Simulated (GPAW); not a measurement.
# Calculated records

```cif
data_asp15
_symmetry_space_group_name_H-M 'P 1'
_symmetry_Int_Tables_number 1
_cell_length_a 7.0290
_cell_length_b 7.0290
_cell_length_c 7.2267
_cell_angle_alpha 67.755
_cell_angle_beta 112.245
_cell_angle_gamma 102.924
_cell_volume 304.53
loop_
_atom_site_label
_atom_site_type_symbol
_atom_site_fract_x
_atom_site_fract_y
_atom_site_fract_z
_atom_site_occupancy
As1 As 0.74336 0.82390 0.69364 1
P2 P 0.24056 0.33726 0.69888 1
P3 P 0.99408 0.58922 0.20044 1
P4 P 0.49180 0.09083 0.19779 1
P5 P 0.71332 0.36655 0.54984 1
P6 P 0.20836 0.86682 0.55080 1
P7 P 0.96415 0.11575 0.05191 1
P8 P 0.45931 0.61503 0.05358 1
P9 P 0.50140 0.91128 0.80328 1
P10 P 0.00808 0.41128 0.80127 1
P11 P 0.75720 0.66353 0.29993 1
P12 P 0.25839 0.16311 0.30326 1
P13 P 0.53412 0.38484 0.94776 1
P14 P 0.04957 0.88416 0.95720 1
P15 P 0.79011 0.14330 0.43872 1
P16 P 0.28616 0.63321 0.45174 1
_calc_subject 'Core-hole calculation of the As K edge in As on a P site in P'
_calc_method 'X-ray absorption from dipole matrix elements to empty bands, plane-wave PAW PBE (and 2 further levels or steps)'
_calc_program 'GPAW 26.7.0'
_calc_settings_of_one_run 'absorber element As, edge K, core hole XCH, cutoff 400 eV, 2×2×2 k-mesh, smearing width 0.04 eV, charge keyword -1 e, hole distance 7.029 Å, k mesh spectrum 2×2×2, empty bands 143, core width tabulated 2.14 eV'
_calc_cost '7 runs, 8 min in all on 4 MPI ranks of Arm Neoverse V2, shared host (the runs of this entry)'
_calc_notes 'The script folds with a Gaussian, whereas the core hole’s own line is a Lorentzian, so the onset is too steep and the first peak too high. The mesh is coarse (0.50 Å⁻¹ between points), so small maxima may be mesh ripples.'
_calc_absorber_and_edge 'As K, atom 1 of the ground-state input (counted from 1)'
_calc_surroundings '2 P at 2.35 Å and 1 P at 2.40 Å (distorted pyramidal; the defect atom itself)'
_calc_highest_intensity_below_22_ev '1.6 eV above the zero, height 2.26'
```

[Logs are printed without paths, hosts, clocks, repeated set-up lines and the standing remarks that a program may print on its own settings, such as how far it seeks lower states.]

[Hosts, paths, dates, database ids (printed as entryN), source tags and the programs' standing remarks are cut or masked in the printed files.]

[Lists of maxima count a maximum above −3 eV only where it reaches 4 % of the highest in the window and stands out from its surroundings by 2 % of it (1.5 % where it reaches 55 %); shoulders and weaker maxima are passed over, and of the rest the first, up to two pre-edge ones and the few strongest are named.]
